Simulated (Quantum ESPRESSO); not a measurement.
# Angle-resolved view of monolayer TiSeS, part 4 of 8

Aim: the bands that angle-resolved photoemission would see on monolayer TiSeS, and the vacuum level.

Quantum ESPRESSO 7.5; DFT, PBEsol, plane waves, ultrasoft GBRV pseudopotentials, scalar-relativistic.

So far. Step 2 (The crystal that the slab is cut from): The run ends at a pressure of -2.86 GPa, with forces up to 0.17 eV/Å.

## (6) Projected DOS and spectra

projwfc.x splits the states by atom and shell, which the spectra need, since each shell has its own cross section.

Contents of projwfc.in:

```
&projwfc
  prefix = 'pes'
  outdir = './tmp'
  filpdos = 'pes'
  ngauss = 0
  degauss = 0.01102
  DeltaE = 0.05
  Emin = -30.84
  Emax = 11.16
/
```

Launch:

```sh
> OMP_NUM_THREADS=1 mpirun -n 4 projwfc.x -in projwfc.in > projwfc.out
```

Log:

```text
[banner, memory and clock lines left out]
Program PROJWFC v.7.5 starts

          URL

     ./tmp/pes.save/

     IMPORTANT: XC functional enforced from input :
     Exchange-correlation= PBESOL
                           (   1   4  10   8   0   0   0)
     Any further DFT definition will be discarded
     Please, verify this is what you really want

     Check: negative core charge=   -0.000001

     negative rho (up, down):  3.521E-03 0.000E+00

     Adding external electric field

     Computed dipole along edir(3) :
        Dipole                0.0103 Ry au,          0.0262 Debye
        Dipole field          0.0001 Ry au,

        Potential amp.       -0.0071 Ry
        Total length         32.5099 bohr

     Gaussian broadening (read from input): ngauss,degauss=   0    0.011020

     Calling projwave ....
     one sub-group per band group will be used

     linear algebra parallelized on   4 procs

  Problem Sizes
  natomwfc =           18
  nx       =            9
  nbnd     =           20
  nkstot   =           74
  npwx     =         1297
  nkb      =           54

     Atomic states used for projection
     (read from pseudopotential files):

     state #   1: atom   1 (Se ), wfc  1 (l=0 m= 1)
     state #   2: atom   1 (Se ), wfc  2 (l=1 m= 1)
     state #   3: atom   1 (Se ), wfc  2 (l=1 m= 2)
     state #   4: atom   1 (Se ), wfc  2 (l=1 m= 3)
     state #   5: atom   2 (Ti ), wfc  1 (l=0 m= 1)
     state #   6: atom   2 (Ti ), wfc  2 (l=1 m= 1)
     state #   7: atom   2 (Ti ), wfc  2 (l=1 m= 2)
     state #   8: atom   2 (Ti ), wfc  2 (l=1 m= 3)
     state #   9: atom   2 (Ti ), wfc  3 (l=0 m= 1)
     state #  10: atom   2 (Ti ), wfc  4 (l=2 m= 1)
     state #  11: atom   2 (Ti ), wfc  4 (l=2 m= 2)
     state #  12: atom   2 (Ti ), wfc  4 (l=2 m= 3)
     state #  13: atom   2 (Ti ), wfc  4 (l=2 m= 4)
     state #  14: atom   2 (Ti ), wfc  4 (l=2 m= 5)
     state #  15: atom   3 (S  ), wfc  1 (l=0 m= 1)
     state #  16: atom   3 (S  ), wfc  2 (l=1 m= 1)
     state #  17: atom   3 (S  ), wfc  2 (l=1 m= 2)
     state #  18: atom   3 (S  ), wfc  2 (l=1 m= 3)

 k =   0.0000000000  0.0000000000  0.0000000000
==== e(   1) =   -58.00807 eV ====
     psi = 0.976*[#   5]+0.009*[#   2]+0.008*[#  16]+0.003*[#   9]+0.003*[#  15]
          +0.001*[#   1]
    |psi|^2 = 1.000
==== e(   2) =   -34.36612 eV ====
     psi = 0.987*[#   6]+0.005*[#  15]+0.004*[#   1]+0.002*[#   2]+0.001*[#  16]

    |psi|^2 = 0.999
==== e(   3) =   -34.31966 eV ====
     psi = 0.918*[#   8]+0.079*[#   7]+0.001*[#  18]
    |psi|^2 = 0.999
==== e(   4) =   -34.31966 eV ====
     psi = 0.918*[#   7]+0.079*[#   8]+0.001*[#  17]
    |psi|^2 = 0.999
==== e(   5) =   -14.77993 eV ====
     psi = 0.424*[#   1]+0.321*[#   9]+0.237*[#  15]+0.009*[#   5]+0.005*[#  16]
          +0.004*[#   2]
    |psi|^2 = 1.000
==== e(   6) =   -13.67056 eV ====
     psi = 0.556*[#  15]+0.418*[#   1]+0.010*[#   9]+0.009*[#   6]+0.002*[#   2]

    |psi|^2 = 0.997
==== e(   7) =    -5.73828 eV ====
     psi = 0.396*[#  16]+0.299*[#   2]+0.144*[#  10]+0.058*[#   9]+0.046*[#  15]
          +0.032*[#   1]+0.012*[#   5]
    |psi|^2 = 0.986
==== e(   8) =    -3.37798 eV ====
     psi = 0.397*[#  18]+0.343*[#  13]+0.122*[#  12]+0.099*[#   4]+0.009*[#  17]
          +0.007*[#  14]+0.003*[#  11]+0.002*[#   3]
    |psi|^2 = 0.983
==== e(   9) =    -3.37798 eV ====
     psi = 0.397*[#  17]+0.343*[#  14]+0.122*[#  11]+0.099*[#   3]+0.009*[#  18]
          +0.007*[#  13]+0.003*[#  12]+0.002*[#   4]
    |psi|^2 = 0.983
==== e(  10) =    -2.60020 eV ====
     psi = 0.582*[#   2]+0.387*[#  16]+0.018*[#  10]+0.004*[#   6]+0.003*[#  15]
          +0.002*[#   9]
    |psi|^2 = 0.997
==== e(  11) =    -0.27863 eV ====
     psi = 0.433*[#  12]+0.212*[#  11]+0.202*[#  13]+0.099*[#  14]+0.006*[#   4]
          +0.003*[#   3]
    |psi|^2 = 0.956
==== e(  12) =    -0.27863 eV ====
     psi = 0.433*[#  11]+0.212*[#  12]+0.202*[#  14]+0.099*[#  13]+0.006*[#   3]
          +0.003*[#   4]
    |psi|^2 = 0.956
==== e(  13) =    -0.18383 eV ====
     psi = 0.598*[#   4]+0.353*[#  18]+0.033*[#  13]+0.003*[#  12]+0.002*[#   8]

    |psi|^2 = 0.991
==== e(  14) =    -0.18383 eV ====
     psi = 0.598*[#   3]+0.353*[#  17]+0.033*[#  14]+0.003*[#  11]+0.002*[#   7]

    |psi|^2 = 0.991
==== e(  15) =     0.14328 eV ====
     psi = 0.764*[#  10]+0.146*[#  16]+0.023*[#   2]+0.006*[#   1]+0.002*[#   5]
          +0.001*[#   9]+0.002*[#  15]
    |psi|^2 = 0.943
==== e(  16) =     3.02135 eV ====
     psi = 0.269*[#   4]+0.262*[#  13]+0.222*[#  18]+0.173*[#  12]+0.016*[#   3]
          +0.015*[#  14]+0.013*[#  17]+0.010*[#  11]
    |psi|^2 = 0.980
[...]
psi = 0.269*[#   3]+0.262*[#  14]+0.222*[#  17]+0.173*[#  11]+0.016*[#   4]
          +0.015*[#  13]+0.013*[#  18]+0.010*[#  12]
[...]
psi = 0.051*[#   9]+0.013*[#  15]+0.011*[#   1]+0.009*[#  10]+0.008*[#   2]
          +0.003*[#  16]
[...]
+0.010*[#  16]
[...]
k =   0.0000000003  0.0962250429  0.0000000000
[...]
+0.001*[#   1]
[...]
+0.001*[#  16]
[...]
psi = 0.994*[#   8]+0.002*[#  18]+0.001*[#   6]
[...]
psi = 0.996*[#   7]+0.002*[#  17]
[...]
+0.004*[#   4]+0.004*[#   2]+0.001*[#  18]
[...]
+0.003*[#   4]+0.002*[#  18]+0.001*[#   2]+0.001*[#  13]
[...]
+0.032*[#   1]+0.011*[#   5]
[...]
+0.072*[#  16]+0.002*[#   9]+0.002*[#  15]+0.002*[#  10]
[...]
psi = 0.421*[#  17]+0.325*[#  14]+0.137*[#  11]+0.100*[#   3]
[...]
+0.013*[#   4]+0.005*[#  12]+0.004*[#   6]
[...]
+0.012*[#   1]+0.008*[#   9]+0.008*[#  15]+0.003*[#   2]+0.001*[#   8]
          +0.001*[#  16]
[...]
+0.043*[#  18]+0.007*[#   1]+0.006*[#   2]+0.004*[#   9]+0.004*[#  15]

[...]
+0.060*[#  13]+0.018*[#   2]+0.001*[#   9]
[...]
+0.006*[#  15]+0.002*[#   2]+0.002*[#  16]
[...]
psi = 0.272*[#   3]+0.262*[#  14]+0.232*[#  17]+0.209*[#  11]
[...]
+0.002*[#   4]+0.002*[#  16]+0.001*[#  18]
[...]
psi = 0.004*[#  13]
[...]
+0.008*[#  16]+0.004*[#  18]+0.003*[#   4]
[...]
k =   0.0000000006  0.1924500858  0.0000000000
[...]
+0.002*[#  15]+0.001*[#   1]
[...]
k =  -0.0000000017 -0.5773502575  0.0000000000
[...]
psi = 0.981*[#   5]+0.008*[#  18]+0.006*[#   4]+0.002*[#   9]
[...]
+0.002*[#  18]+0.001*[#   6]+0.001*[#   4]
[...]
psi = 0.993*[#   7]+0.004*[#  17]+0.002*[#   3]
[...]
psi = 0.987*[#   6]+0.006*[#  18]+0.004*[#   4]+0.001*[#   8]
[...]
+0.003*[#  16]+0.001*[#   2]
[...]
+0.002*[#  18]+0.001*[#   4]
[...]
+0.032*[#   4]+0.023*[#  15]+0.015*[#  18]+0.009*[#   1]
[...]
+0.012*[#   1]+0.006*[#   8]+0.004*[#  13]+0.002*[#   6]
[...]
psi = 0.668*[#   3]+0.265*[#  17]+0.041*[#  11]+0.006*[#   7]
[...]
psi = 0.936*[#  14]+0.053*[#  11]+0.002*[#  17]
[...]
+0.015*[#   9]+0.003*[#  16]
[...]
psi = 0.539*[#  11]+0.220*[#   3]+0.196*[#  17]+0.025*[#  14]
[...]
k =   0.0833333335  0.0481125219  0.0000000000
[...]
psi = 0.746*[#   7]+0.249*[#   8]+0.001*[#  17]+0.001*[#   6]
[...]
psi = 0.747*[#   8]+0.249*[#   7]+0.001*[#  18]
[...]
+0.032*[#   1]+0.011*[#   5]
[...]
+0.008*[#   9]+0.008*[#  15]+0.003*[#   2]+0.001*[#  16]
[...]
psi = 0.003*[#  14]+0.001*[#  13]
[...]
k =   0.0833333338  0.1443375648  0.0000000000
[...]
psi = 0.746*[#   7]+0.249*[#   8]+0.001*[#  17]
[...]
psi = 0.007*[#  13]+0.002*[#  14]+0.001*[#  12]
[...]
k =   0.0833333340  0.2405626077  0.0000000000
[...]
psi = 0.013*[#  13]+0.002*[#  12]+0.002*[#  14]+0.001*[#  16]
[...]
k =   0.0833333343  0.3367876507  0.0000000000
[...]
k =   0.0833333346  0.4330126936  0.0000000000
[...]
k =   0.0833333349  0.5292377365  0.0000000000
[...]
psi = 0.990*[#   7]+0.004*[#  17]+0.002*[#   3]+0.001*[#   8]
[...]
psi = 0.987*[#   6]+0.005*[#  18]+0.004*[#   4]+0.001*[#   8]
[...]
k =   0.0833333318 -0.5292377357  0.0000000000
[...]
psi = 0.990*[#   7]+0.004*[#  17]+0.002*[#   3]+0.001*[#   8]
[...]
psi = 0.987*[#   6]+0.005*[#  18]+0.004*[#   4]+0.001*[#   8]
[...]
k =   0.0833333320 -0.4330126927  0.0000000000
[...]
k =   0.0833333323 -0.3367876498  0.0000000000
[...]
psi = 0.013*[#  13]+0.002*[#  12]+0.002*[#  14]+0.001*[#  16]
[...]
psi = 0.746*[#   7]+0.249*[#   8]+0.001*[#  17]
[...]
psi = 0.007*[#  13]+0.002*[#  14]+0.001*[#  12]
[...]
psi = 0.746*[#   7]+0.249*[#   8]+0.001*[#  17]+0.001*[#   6]
[...]
psi = 0.747*[#   8]+0.249*[#   7]+0.001*[#  18]
[...]
psi = 0.003*[#  14]+0.001*[#  13]
[...]
psi = 0.747*[#   8]+0.249*[#   7]+0.002*[#  18]
[...]
psi = 0.008*[#  14]+0.003*[#  13]+0.001*[#  11]
[...]
k =   0.1666666672  0.1924500867  0.0000000000
[...]
psi = 0.009*[#  13]+0.006*[#  14]+0.002*[#  12]+0.001*[#  16]
[...]
k =   0.1666666675  0.2886751296  0.0000000000
[...]
k =   0.1666666678  0.3849001726  0.0000000000
[...]
psi = 0.50
[... cut ...]
[...]
k =   0.3333333336  0.0962250446  0.0000000000
[...]
k =   0.4166666674  0.2405626095  0.0000000000
[...]
+0.001*[#   8]+0.001*[#  10]
[...]
+0.002*[#   2]+0.002*[#  18]+0.002*[#   4]
[...]
+0.003*[#  11]+0.003*[#  14]
[...]
k =   0.4166666677  0.3367876524  0.0000000000
[...]
+0.002*[#   4]+0.001*[#   2]+0.001*[#  16]
[...]
+0.002*[#   1]+0.002*[#  17]+0.001*[#   6]
[...]
+0.001*[#   7]
[...]
+0.001*[#   8]+0.001*[#   3]
[...]
+0.001*[#   9]
[...]
+0.001*[#   8]+0.001*[#  10]
[...]
+0.004*[#   9]+0.003*[#  16]+0.001*[#  10]
[...]
+0.001*[#   8]
[...]
+0.025*[#   3]+0.003*[#  15]+0.002*[#   1]
[...]
+0.004*[#   2]+0.004*[#  16]
[...]
+0.003*[#  15]+0.002*[#   9]+0.002*[#  10]+0.002*[#   1]
[...]
+0.013*[#  10]+0.011*[#   1]
[...]
+0.003*[#  14]+0.002*[#  10]+0.001*[#   5]+0.001*[#  18]
[...]
+0.007*[#  12]+0.004*[#   5]+0.003*[#  13]+0.002*[#  14]
[...]
+0.001*[#  15]
[...]
k =   0.4166666680  0.4330126953  0.0000000000
[...]
+0.002*[#   4]
[...]
+0.002*[#   1]+0.001*[#  17]
[...]
+0.001*[#   7]
[...]
+0.002*[#  14]+0.001*[#   3]+0.001*[#  17]
[...]
+0.001*[#   8]
[...]
+0.025*[#  10]+0.010*[#   1]+0.005*[#  15]+0.002*[#   6]
[...]
+0.037*[#  18]+0.029*[#  11]+0.026*[#  13]+0.018*[#   1]+0.015*[#  14]
          +0.011*[#  12]+0.003*[#   6]+0.003*[#   7]+0.002*[#   9]
[...]
psi = 0.339*[#  10]+0.138*[#  14]+0.137*[#  11]+0.066*[#   4]+0.057*[#  13]
          +0.046*[#  12]+0.039*[#  16]+0.034*[#  18]+0.033*[#   2]+0.025*[#   3]
          +0.022*[#  17]+0.004*[#   9]+0.001*[#  15]
    |psi|^2 = 0.943
==== e(  14) =     0.91517 eV ====
     psi = 0.616*[#  13]+0.207*[#  14]+0.049*[#  12]+0.030*[#   2]+0.027*[#  10]
          +0.024*[#  16]+0.018*[#  11]+0.008*[#   4]+0.003*[#   3]+0.002*[#   9]
          +0.001*[#  17]
    |psi|^2 = 0.986
==== e(  15) =     1.08251 eV ====
     psi = 0.489*[#  10]+0.226*[#  14]+0.082*[#  13]+0.061*[#  11]+0.032*[#  12]
          +0.031*[#   3]+0.017*[#  17]+0.015*[#   4]+0.013*[#   9]+0.006*[#  16]
          +0.006*[#  18]+0.002*[#   2]
    |psi|^2 = 0.980
==== e(  16) =     2.28979 eV ====
     psi = 0.414*[#  12]+0.138*[#  11]+0.097*[#  18]+0.084*[#   4]+0.045*[#  13]
          +0.039*[#  17]+0.034*[#  14]+0.033*[#   3]+0.028*[#  16]+0.010*[#  15]
          +0.006*[#   2]+0.003*[#   1]+0.001*[#  10]
    |psi|^2 = 0.933
==== e(  17) =     3.09095 eV ====
     psi = 0.305*[#  11]+0.136*[#  14]+0.135*[#   2]+0.111*[#  12]+0.073*[#  16]
          +0.047*[#  13]+0.029*[#  17]+0.026*[#   9]+0.019*[#   3]+0.017*[#  18]
          +0.015*[#  15]+0.012*[#   1]+0.010*[#  10]+0.007*[#   4]
    |psi|^2 = 0.940
==== e(  18) =     5.93655 eV ====
     psi = 0.229*[#   9]+0.034*[#  11]+0.024*[#  16]+0.018*[#   3]+0.015*[#  18]
          +0.012*[#  12]+0.012*[#  17]+0.012*[#   4]+0.009*[#  15]+0.007*[#   2]
          +0.004*[#   1]+0.004*[#   5]+0.002*[#  14]+0.002*[#  13]
    |psi|^2 = 0.385
==== e(  19) =     6.11011 eV ====
     psi = 0.109*[#   9]+0.018*[#   2]+0.014*[#  17]+0.010*[#   4]+0.007*[#   3]
          +0.006*[#  10]+0.006*[#  18]+0.006*[#  11]+0.003*[#  12]+0.003*[#   1]
          +0.002*[#  13]+0.002*[#   5]+0.001*[#  14]+0.001*[#  15]
    |psi|^2 = 0.188
==== e(  20) =     7.55666 eV ====
     psi = 0.004*[#  10]+0.004*[#   4]+0.001*[#   3]+0.002*[#  11]+0.001*[#   2]

    |psi|^2 = 0.016

 k =   0.4166666682  0.5292377382  0.0000000000
==== e(   1) =   -57.99141 eV ====
     psi = 0.980*[#   5]+0.006*[#  17]+0.004*[#   3]+0.003*[#   9]+0.003*[#  18
```

It took 1.9 s on 4 MPI ranks of Intel Xeon Platinum 8488C (Sapphire Rapids), shared host.

This step gave:

- zero of energy: Fermi level
- share of occupied states in no projected shell: 0.0128 of the occupied states in the window
- DOS at the Fermi level: 0.8918 states/eV/cell

The DOS has structure finer than the step of the table below, so its rows give means over 0.5 eV, whole bins alone (the curve runs from -15.8 to 5.12 eV). Peaks (eV: height): total -12.18: 5.08, -4.28: 4.84, -2.58: 4.65, 1.62: 5.58; S 3p -4.28: 1.92, -2.58: 2.27, -1.48: 0.874, 3.02: 0.638; Se 4p -4.28: 1.99, -2.88: 1.3, -2.08: 1.67, -1.48: 1.59; Ti 3d 0.72: 2.31, 1.72: 4.54, 3.02: 2.3, 3.82: 2.27; S 3s -12.28: 2.56.

* holds the states left over by the projection beside any projected weight of its own. The DOS by E, zero at the Fermi level; means over each step; 7 of 8 lines; values in states/eV/cell:

| E (eV) | total | S 3p | Se 4p | Ti 3d | S 3s | Se 4s | Ti 4s |
| --- | --- | --- | --- | --- | --- | --- | --- |
| -15.0 | 0 | 0 | 0 | 0 | 0 | 0 | 0 |
| -14.5 | 3.1e-4 | 0 | 0 | 0 | 7.4e-5 | 1.3e-4 | 1.0e-4 |
| -14.0 | 0.226 | 0.00154 | 0.00218 | 3.5e-5 | 0.0552 | 0.0973 | 0.0698 |
| -13.5 | 0.647 | 0.00676 | 0.0128 | 7.2e-4 | 0.171 | 0.287 | 0.167 |
| -13.0 | 1.08 | 0.0123 | 0.0226 | 0.00892 | 0.401 | 0.483 | 0.144 |
| -12.5 | 3.49 | 0.0294 | 0.0405 | 0.133 | 1.70 | 1.43 | 0.128 |
| -12.0 | 2.55 | 0.0145 | 0.0188 | 0.105 | 1.13 | 1.24 | 0.0242 |
| -11.5 | 0.00645 | 2.3e-5 | 5.5e-5 | 2.2e-4 | 0.00129 | 0.00480 | 1.3e-5 |
| -11.0 | 0 | 0 | 0 | 0 | 0 | 0 | 0 |
| -10.5 | 0 | 0 | 0 | 0 | 0 | 0 | 0 |
| -10.0 | 0 | 0 | 0 | 0 | 0 | 0 | 0 |
| -9.5 | 0 | 0 | 0 | 0 | 0 | 0 | 0 |
| -9.0 | 0 | 0 | 0 | 0 | 0 | 0 | 0 |
| -8.5 | 0 | 0 | 0 | 0 | 0 | 0 | 0 |
| -8.0 | 0 | 0 | 0 | 0 | 0 | 0 | 0 |
| -7.5 | 0 | 0 | 0 | 0 | 0 | 0 | 0 |
| -7.0 | 0 | 0 | 0 | 0 | 0 | 0 | 0 |
| -6.5 | 0 | 0 | 0 | 0 | 0 | 0 | 0 |
| -6.0 | 0.00243 | 9.2e-4 | 8.2e-4 | 3.0e-4 | 1.1e-5 | 8.6e-6 | 3.5e-4 |
| -5.5 | 0.466 | 0.184 | 0.151 | 0.0571 | 0.00298 | 0.00308 | 0.0630 |
| -5.0 | 1.27 | 0.572 | 0.342 | 0.164 | 0.0173 | 0.0175 | 0.135 |
| -4.5 | 3.01 | 1.35 | 1.03 | 0.361 | 0.0423 | 0.0379 | 0.130 |
| -4.0 | 2.56 | 1.01 | 0.944 | 0.354 | 0.0468 | 0.0473 | 0.108 |
| -3.5 | 1.80 | 0.750 | 0.577 | 0.368 | 0.0144 | 0.0108 | 0.0423 |
| -3.0 | 3.67 | 1.64 | 0.989 | 0.875 | 0.0281 | 0.0248 | 0.0314 |
| -2.5 | 3.61 | 1.57 | 0.846 | 1.06 | 0.0257 | 0.0215 | 0.0253 |
| -2.0 | 2.50 | 0.691 | 1.34 | 0.339 | 0.0188 | 0.0331 | 0.0185 |
| -1.5 | 2.57 | 0.768 | 1.35 | 0.343 | 0.0148 | 0.0224 | 0.0151 |
| -1.0 | 1.69 | 0.399 | 0.945 | 0.286 | 0.00395 | 0.0103 | 0.00646 |
| -0.5 | 0.571 | 0.0915 | 0.245 | 0.214 | 0.00153 | 0.00142 | 0.00132 |
| 0.0 | 0.808 | 0.104 | 0.110 | 0.532 | 0.00377 | 0.00316 | 0.00437 |
| 0.5 | 2.05 | 0.207 | 0.169 | 1.53 | 0.00601 | 0.00504 | 0.00824 |
| 1.0 | 1.68 | 0.153 | 0.194 | 1.24 | 0.00192 | 0.00197 | 0.00598 |
| 1.5 | 4.10 | 0.306 | 0.553 | 3.10 | 0.00112 | 0.00613 | 0.0102 |
| 2.0 | 3.59 | 0.139 | 0.251 | 3.10 | 5.3e-4 | 0.00375 | 0.0329 |
| 2.5 | 0.192 | 0.0255 | 0.0154 | 0.138 | 0.00124 | 6.6e-4 | 0.00121 |
| 3.0 | 2.59 | 0.455 | 0.285 | 1.61 | 0.0354 | 0.0182 | 0.00571 |
| 3.5 | 2.97 | 0.547 | 0.533 | 1.70 | 0.0271 | 0.0184 | 0.00435 |
| 4.0 | 2.29 | 0.326 | 0.401 | 1.37 | 0.0344 | 0.0239 | 0.0246 |
| 4.5 | 0.196 | 0.00273 | 0.00447 | 0.0128 | 0.00189 | 0.00145 | 0.00756 |

This run's widths, added to any smearing of the DOS itself: Gaussian 0.2 eV, Lorentzian 0.2 eV plus 0.03 an eV of depth. The intensity by binding energy, zero at the Fermi level; values in % of the maximum within 13 eV:

| binding energy (eV) | 21.2 eV | 40.8 eV | 1486.7 eV | 9251.7 eV |
| --- | --- | --- | --- | --- |
| -1.0 | 1.61 | 1.33 | 0.793 | 0.298 |
| -0.5 | 2.72 | 2.56 | 1.26 | 0.441 |
| 0.0 | 11.0 | 17.1 | 4.05 | 1.24 |
| 0.5 | 24.2 | 23.7 | 10.4 | 3.14 |
| 1.0 | 60.4 | 37.3 | 28.4 | 8.78 |
| 1.5 | 86.0 | 48.1 | 41.0 | 12.9 |
| 2.0 | 87.0 | 52.2 | 41.5 | 13.4 |
| 2.5 | 93.6 | 92.0 | 37.7 | 10.6 |
| 3.0 | 92.9 | 81.6 | 38.7 | 11.0 |
| 3.5 | 58.6 | 45.0 | 26.0 | 7.94 |
| 4.0 | 70.5 | 44.1 | 34.6 | 12.1 |
| 4.5 | 73.1 | 42.6 | 35.4 | 12.0 |
| 5.0 | 34.5 | 21.8 | 17.1 | 6.18 |
| 5.5 | 15.5 | 9.72 | 7.85 | 2.89 |
| 6.0 | 4.41 | 2.94 | 2.45 | 1.05 |
| 6.5 | 2.28 | 1.63 | 1.48 | 0.761 |
| 7.0 | 1.49 | 1.15 | 1.17 | 0.712 |
| 7.5 | 1.07 | 0.914 | 1.08 | 0.748 |
| 8.0 | 0.821 | 0.791 | 1.10 | 0.848 |
| 8.5 | 0.651 | 0.741 | 1.21 | 1.02 |
| 9.0 | 0.531 | 0.753 | 1.44 | 1.29 |
| 9.5 | 0.442 | 0.839 | 1.85 | 1.73 |
| 10.0 | 0.375 | 1.04 | 2.58 | 2.50 |
| 10.5 | 0.322 | 1.49 | 4.04 | 4.00 |
| 11.0 | 0.280 | 2.61 | 7.52 | 7.56 |
| 11.5 | - | 6.58 | 19.8 | 20.2 |
| 12.0 | - | 24.6 | 73.8 | 75.1 |
| 12.5 | - | 30.3 | 91.1 | 90.8 |
| 13.0 | - | 14.2 | 46.8 | 47.6 |
| 13.5 | - | 7.17 | 24.9 | 25.9 |
| 14.0 | - | 3.56 | 12.3 | 12.8 |
| 14.5 | - | 1.55 | 5.01 | 5.14 |
| 15.0 | - | 0.906 | 2.77 | 2.81 |
| 15.5 | - | 0.620 | 1.82 | 1.83 |

Maxima picked by a test of local sharpness, so broad peaks and shoulders can be missing; peaks within 0.45 eV of a curve's cut are left out. Valence peaks, by row:

| photon energy (eV) | binding energy (eV) | height (% of the maximum within 13 eV) | main shell | its share (%) |
| --- | --- | --- | --- | --- |
| 21.2 | 4.301 | 90.57 | Se 4p | 62.67 |
| 21.2 | 2.751 | 100 | Se 4p | 46.26 |
| 21.2 | 2.151 | 90.83 | Se 4p | 68.87 |
| 21.2 | 1.451 | 87.17 | Se 4p | 73.94 |
| 40.8 | 12.3 | 33.85 | S 3s | 44.3 |
| 40.8 | 4.251 | 52 | Ti 3d | 61.09 |
| 40.8 | 2.651 | 100 | Ti 3d | 82.87 |
| 40.8 | 1.451 | 48.7 | Ti 3d | 59.48 |
| 1487 | 12.3 | 100 | Se 4s | 52.86 |
| 1487 | 4.251 | 44.08 | Se 4p | 67.85 |
| 1487 | 2.851 | 40.5 | Se 4p | 62.07 |
| 1487 | 2.101 | 42.84 | Se 4p | 78.04 |
| 1487 | 1.451 | 41.54 | Se 4p | 81.33 |
| 9252 | 12.3 | 100 | Se 4s | 69.04 |
| 9252 | 4.251 | 14.83 | Se 4p | 63.52 |
| 9252 | 2.901 | 11.43 | Se 4p | 69.37 |
| 9252 | 2.101 | 13.82 | Se 4p | 76.22 |
| 9252 | 1.451 | 12.99 | Se 4p | 81.91 |

[end of part 4 of 8]

[Logs are printed without paths, hosts, clocks, repeated set-up lines and the standing remarks that a program may print on its own settings, such as how far it seeks lower states.]

[Hosts, paths, dates, database ids (printed as entryN), source tags and the programs' standing remarks are cut or masked in the printed files.]

[Maps of the electrostatic potential energy from the unnamed code leave out the sawtooth potential of an applied field or a dipole correction, so their vacuum need not be flat; work functions include it.]
